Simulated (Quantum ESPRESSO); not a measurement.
# Near-edge structure at the As K edge of SrAs2O6 (P-31m), part 2 of 4

What does one-electron theory with a core hole give for the As K edge of SrAs2O6 (P-31m)?

Quantum ESPRESSO 7.5; X-ray absorption near-edge structure, plane-wave PAW LDA, one-electron final states by a Lanczos continued fraction.

So far. Step 2 (Ground state of the crystal): The mesh shows a gap of 3.53 eV, so the hole is first treated in a charged cell, without the excited electron. Step 3 (Spectrum without a core hole, As atom 2): Main maxima below 30 eV (height): 7.3 eV (2.58) and 28.7 eV (0.64). A K edge sees empty p states on the absorber.

## Step 5: The atom with a core hole

Level of this step: all-electron atom with a core hole and its PAW potential, LDA, scalar-relativistic (Quantum ESPRESSO).

The frozen core must hold the hole, so the absorber gets a data set of its own.

As.lda-nx-kjpaw-1sch.ld1.in reads:

```
&input
   title='As', zed=33., rel=1, iswitch=3, dft='PZ',
   config='1s1 2s2 2p6 3s2 3p6 4s2 4p4 3d10 4d-1'
/
&inputp
   file_pseudopw='As.lda-nx-kjpaw-1sch.UPF', author='',
   lpaw=.true.,
   pseudotype=3,
   lloc=2,
   which_augfun='PSQ',
   rmatch_augfun_nc=.true.,
   nlcc=.true.,
   new_core_ps=.true.,
   rcore=1.5,
   tm=.true.,
   zval=6,
   lgipaw_reconstruction=.true., use_paw_as_gipaw=.true.
/
5
4S  1  0  2.00  0.00  1.60  1.80  0.0
4S  1  0  0.00  0.40  1.60  1.80  0.0
4P  2  1  4.00  0.00  1.60  2.00  0.0
4P  2  1  0.00  2.00  1.60  2.00  0.0
4D  3  2  -2.00  0.50  2.00  2.00  0.0
```

Started as:

```bash
> ld1.x < As.lda-nx-kjpaw-1sch.ld1.in > As.lda-nx-kjpaw-1sch.ld1.out
```

The log of the run:

```text
     [... banner and references ...]
PAW data will be used for GIPAW calculation
     --------------------------- All-electron run ----------------------------

     As
     scalar relativistic calculation

     atomic number is 33.00
     dft =PZ   lsd =0 sic =0 latt =0  beta=0.20 tr2=1.0E-14
     Exchange-correlation= PZ
                           (   1   1   0   0   0   0   0)
     mesh =1209 r(mesh) =  99.83237 a.u. xmin = -7.00 dx = 0.01250
     1 Ry =  13.60569312 eV, c = 137.03599908

     n l     nl                  e(Ry)          e(Ha)          e(eV)
     1 0     1S 1( 1.00)      -888.6993      -444.3496    -12091.3694
     2 0     2S 1( 2.00)      -115.6349       -57.8175     -1573.2934
     2 1     2P 1( 6.00)      -103.5718       -51.7859     -1409.1656
[...]
3 2     3D 1(10.00)        -3.9707        -1.9853       -54.0241

     final scf error:  7.7E-15 reached in  32 iterations

     Etot =   -3641.844101 Ry,   -1820.922050 Ha,  -49549.813239 eV

     Ekin =    3698.943184 Ry,    1849.471592 Ha,   50326.685839 eV
     Encl =   -9002.547607 Ry,   -4501.273804 Ha, -122485.900070 eV
     Eh   =    1804.809561 Ry,     902.404780 Ha,   24555.685028 eV
     Exc  =    -143.049238 Ry,     -71.524619 Ha,   -1946.284036 eV

     normalization and overlap integrals

     s(1S/1S) =  1.000000  <r> =   0.0451  <r2> =    0.0027  r(max) =   0.0296
     s(1S/2S) = -0.005487
     s(1S/3S) = -0.002099
     s(1S/4S) = -0.000671
     s(2S/2S) =  1.000000  <r> =   0.1987  <r2> =    0.0465  r(max) =   0.1680
[...]
s(2P/2P) =  1.000000  <r> =   0.1718  <r2> =    0.0361  r(max) =   0.1325
     s(2P/3P) = -0.001029
     s(2P/4P) = -0.000255
     s(3S/3S) =  1.000000  <r> =   0.5817  <r2> =    0.3898  r(max) =   0.5109
[...]
Ekin =    3698.943184 Ry,    1849.471592 Ha,   50326.685839 eV
     Encl =   -9002.547607 Ry,   -4501.273804 Ha, -122485.900070 eV
     Eh   =    1804.809561 Ry,     902.404780 Ha,   24555.685028 eV
     Exc  =    -143.049238 Ry,     -71.524619 Ha,   -1946.284036 eV

     normalization and overlap integrals

[...]
s(2S/4S) = -0.000392
     s(2P/2P) =  1.000000  <r> =   0.1718  <r2> =    0.0361  r(max) =   0.1325
     s(2P/3P) = -0.001029
     s(2P/4P) = -0.000255
     s(3S/3S) =  1.000000  <r> =   0.5817  <r2> =    0.3898  r(max) =   0.5109
     s(3S/4S) = -0.000236
     s(3P/3P) =  1.000000  <r> =   0.5916  <r2> =    0.4109  r(max) =   0.5046
     s(3P/4P) = -0.000165
     s(4S/4S) =  1.000000  <r> =   1.8091  <r2> =    3.7686  r(max) =   1.5159
     s(4P/4P) =  1.000000  <r> =   2.2956  <r2> =    6.2384  r(max) =   1.8058
     s(3D/3D) =  1.000000  <r> =   0.6293  <r2> =    0.4957  r(max) =   0.4509

     ------------------------ End of All-electron run ------------------------

     ---------------------- Testing the pseudopotential ----------------------

     As
     scalar relativistic calculation

     atomic number is 33.00   valence charge is  6.00
     dft = SLA  PZ   NOGX NOGC   lsd =0 sic =0 latt =0  beta=0.20 tr2=1.0E-14
     mesh =1209 r(mesh) =  99.83237 xmin = -7.00 dx = 0.01250

     n l     nl             e AE (Ry)        e PS (Ry)    De AE-PS (Ry)
     1 0     4S   1( 2.00)       -1.25607       -1.25607        0.00000
     2 1     4P   1( 4.00)       -0.49219       -0.49220        0.00000

     eps = 3.1E-15  iter =  3

     Etot =   -3641.844101 Ry,   -1820.922050 Ha,  -49549.813239 eV
     Etotps =  -156.435728 Ry,     -78.217864 Ha,   -2128.416512 eV

     Ekin =      32.825005 Ry,      16.412503 Ha,     446.606946 eV
     Encl =     -61.551252 Ry,     -30.775626 Ha,    -837.447443 eV
     Ehrt =      15.339754 Ry,       7.669877 Ha,     208.707982 eV
     Ecxc =    -143.049235 Ry,     -71.524618 Ha,   -1946.283997 eV
     (Ecc =      -5.712168 Ry,      -2.856084 Ha,     -77.718009 eV)

     ---------------------- End of pseudopotential test ----------------------
```

Elapsed: 1.1 s, on 1 MPI rank of Intel Xeon Platinum 8488C (Sapphire Rapids), shared host; peak memory 0.13 GiB.

Removing the core electron and adding it to the valence shell costs the free atom 11886.7 eV.

## Step 6: Cell with FCH, As atom 2

The holes are 4.9 Å apart. The excited electron is left out and a uniform background balances the charge.

scf.in reads:

```
&control
   calculation='scf', prefix='x', pseudo_dir='../pp', outdir='tmp', tprnfor=.true.
/
&system
   ibrav=0, nat=9, ntyp=4, nbnd=32
   ecutwfc=47, ecutrho=360
   occupations='fixed'
   tot_charge=1
/
&electrons
   conv_thr=9.0e-08, electron_maxstep=120
   mixing_beta=0.5
/
ATOMIC_SPECIES
Sr 1.0 Sr.lda-spn-kjpaw.UPF
As0 1.0 As.lda-nx-kjpaw-1sch.UPF
As 1.0 As.lda-nx-kjpaw.UPF
O 1.0 O.lda-n-kjpaw.UPF
CELL_PARAMETERS angstrom
  4.87850429 0.00000000 0.00000000
  -2.43925215 4.22490865 0.00000000
  0.00000000 0.00000000 5.45107397
ATOMIC_POSITIONS crystal
Sr   0.00000000 0.00000000 0.00000000
As0  0.66666667 0.33333333 0.50000000
As   0.33333333 0.66666667 0.50000000
O    0.61644588 0.00000000 0.69059964
O    0.38355412 0.00000000 0.30940036
O    0.61644588 0.61644588 0.30940036
O    0.38355412 0.38355412 0.69059964
O    0.00000000 0.38355412 0.30940036
O    0.00000000 0.61644588 0.69059964
K_POINTS automatic
4 4 4 0 0 0
```

Started as:

```bash
> OMP_NUM_THREADS=1 mpirun --oversubscribe --bind-to none -np 4 pw.x -nk 4 -in scf.in > scf.out
```

The log of the run:

```text
     [... banner and references ...]
[banner, memory and clock lines left out]
using ibrav=0 with symmetry is DISCOURAGED, use correct ibrav instead

     G-vector sticks info

     bravais-lattice index     =            0
     lattice parameter (alat)  =       9.2190  a.u.
     unit-cell volume          =     758.1981 (a.u.)^3
     number of atoms/cell      =            9
     number of atomic types    =            4
     number of electrons       =        56.00
     number of Kohn-Sham states=           32
     kinetic-energy cutoff     =      47.0000  Ry
     charge density cutoff     =     360.0000  Ry
     scf convergence threshold =      9.0E-08
     mixing beta               =       0.5000
     number of iterations used =            8  plain     mixing
     Exchange-correlation= SLA  PZ   NOGX NOGC
                           (   1   1   0   0   0   0   0)

     celldm(1)=   9.219037  celldm(2)=   0.000000  celldm(3)=   0.000000
     celldm(4)=   0.000000  celldm(5)=   0.000000  celldm(6)=   0.000000

     crystal axes: (cart. coord. in units of alat)
               a(1) = (   1.000000   0.000000   0.000000 )
               a(2) = (  -0.500000   0.866025   0.000000 )
               a(3) = (   0.000000   0.000000   1.117366 )

     reciprocal axes: (cart. coord. in units 2 pi/alat)
               b(1) = (  1.000000  0.577350 -0.000000 )
               b(2) = (  0.000000  1.154701  0.000000 )
               b(3) = (  0.000000 -0.000000  0.894962 )

     PseudoPot. #1 for Sr:     Pseudo is Projector augmented-wave + core cor, Zval = 10.0

     PseudoPot. #2 for As:     Pseudo is Projector augmented-wave + core cor, Zval =  6.0

[...]
iteration # 11     ecut=    47.00 Ry     beta= 0.50
     Davidson diagonalization with overlap
     ethr =  2.21E-09,  avg # of iterations =  6.7

     total energy              =    -824.34745760 Ry
     estimated scf accuracy    <       0.00000071 Ry

     iteration # 12     ecut=    47.00 Ry     beta= 0.50
     Davidson diagonalization with overlap
     ethr =  1.26E-09,  avg # of iterations =  2.0

     End of self-consistent calculation

          k = 0.0000 0.0000 0.0000 (  4085 PWs)   bands (ev):

   -25.2395 -16.0279 -12.3713 -12.3713 -12.2924 -10.8547 -10.8547  -7.7656
    -7.2606  -7.2606  -7.2010  -1.9030  -1.7312  -0.5170  -0.5170   0.2466
     0.2466   3.2708   3.2708   3.3893   3.9475   4.5409   4.5409   4.6622
     4.6622   4.7053   4.8863   4.8863   7.7293   9.9132  12.2042  13.4347

     [... bands of 12 further k-points ...]

     highest occupied, lowest unoccupied level (ev):     5.1790    7.7293

!    total energy              =    -824.34745765 Ry
     total all-electron energy =    -15408.144697 Ry
     estimated scf accuracy    <       0.00000007 Ry

     The total energy is the sum of the following terms:
     one-electron contribution =     -85.14028084 Ry
     hartree contribution      =      77.64431218 Ry
     xc contribution           =     -84.16064104 Ry
     ewald contribution        =    -213.53077565 Ry
     one-center paw contrib.   =    -519.16007229 Ry

     convergence has been achieved in  12 iterations

     Forces acting on atoms (cartesian axes, Ry/au):

     atom    1 type  1   force =     0.00000000    0.00000000    0.00000000
     atom    2 type  2   force =     0.00000000    0.00000000    0.00000000
     atom    3 type  3   force =     0.00000000    0.00000000    0.00000000
[...]
atom    8 type  4   force =    -0.01831500   -0.01483866   -0.01081078
     atom    9 type  4   force =    -0.02200816   -0.00844192    0.01081078

     Total force =     0.063522     Total SCF correction =     0.000696

     XML data file, charge density, pseudopotentials, collected wavefunctions
```

Run time: 19 s. Hardware: 4 MPI ranks; peak memory 0.19 GiB; 75 s of CPU time.

Energy with the hole: -209638.488 eV, cores included.

(Part 2 of 4 ends here.)

[Banner, clock and machine lines of the logs are left out without a mark of their own.]

[Logs are printed without paths, hosts, clocks, repeated set-up lines and the standing remarks that a program may print on its own settings, such as how far it seeks lower states.]

[Hosts, paths, dates, database ids (printed as entryN), source tags and the programs' standing remarks are cut or masked in the printed files.]

[Lists of maxima count a maximum above −3 eV only where it reaches 4 % of the highest in the window and stands out from its surroundings by 2 % of it (1.5 % where it reaches 55 %); shoulders and weaker maxima are passed over, and of the rest the first, up to two pre-edge ones and the few strongest are named.]
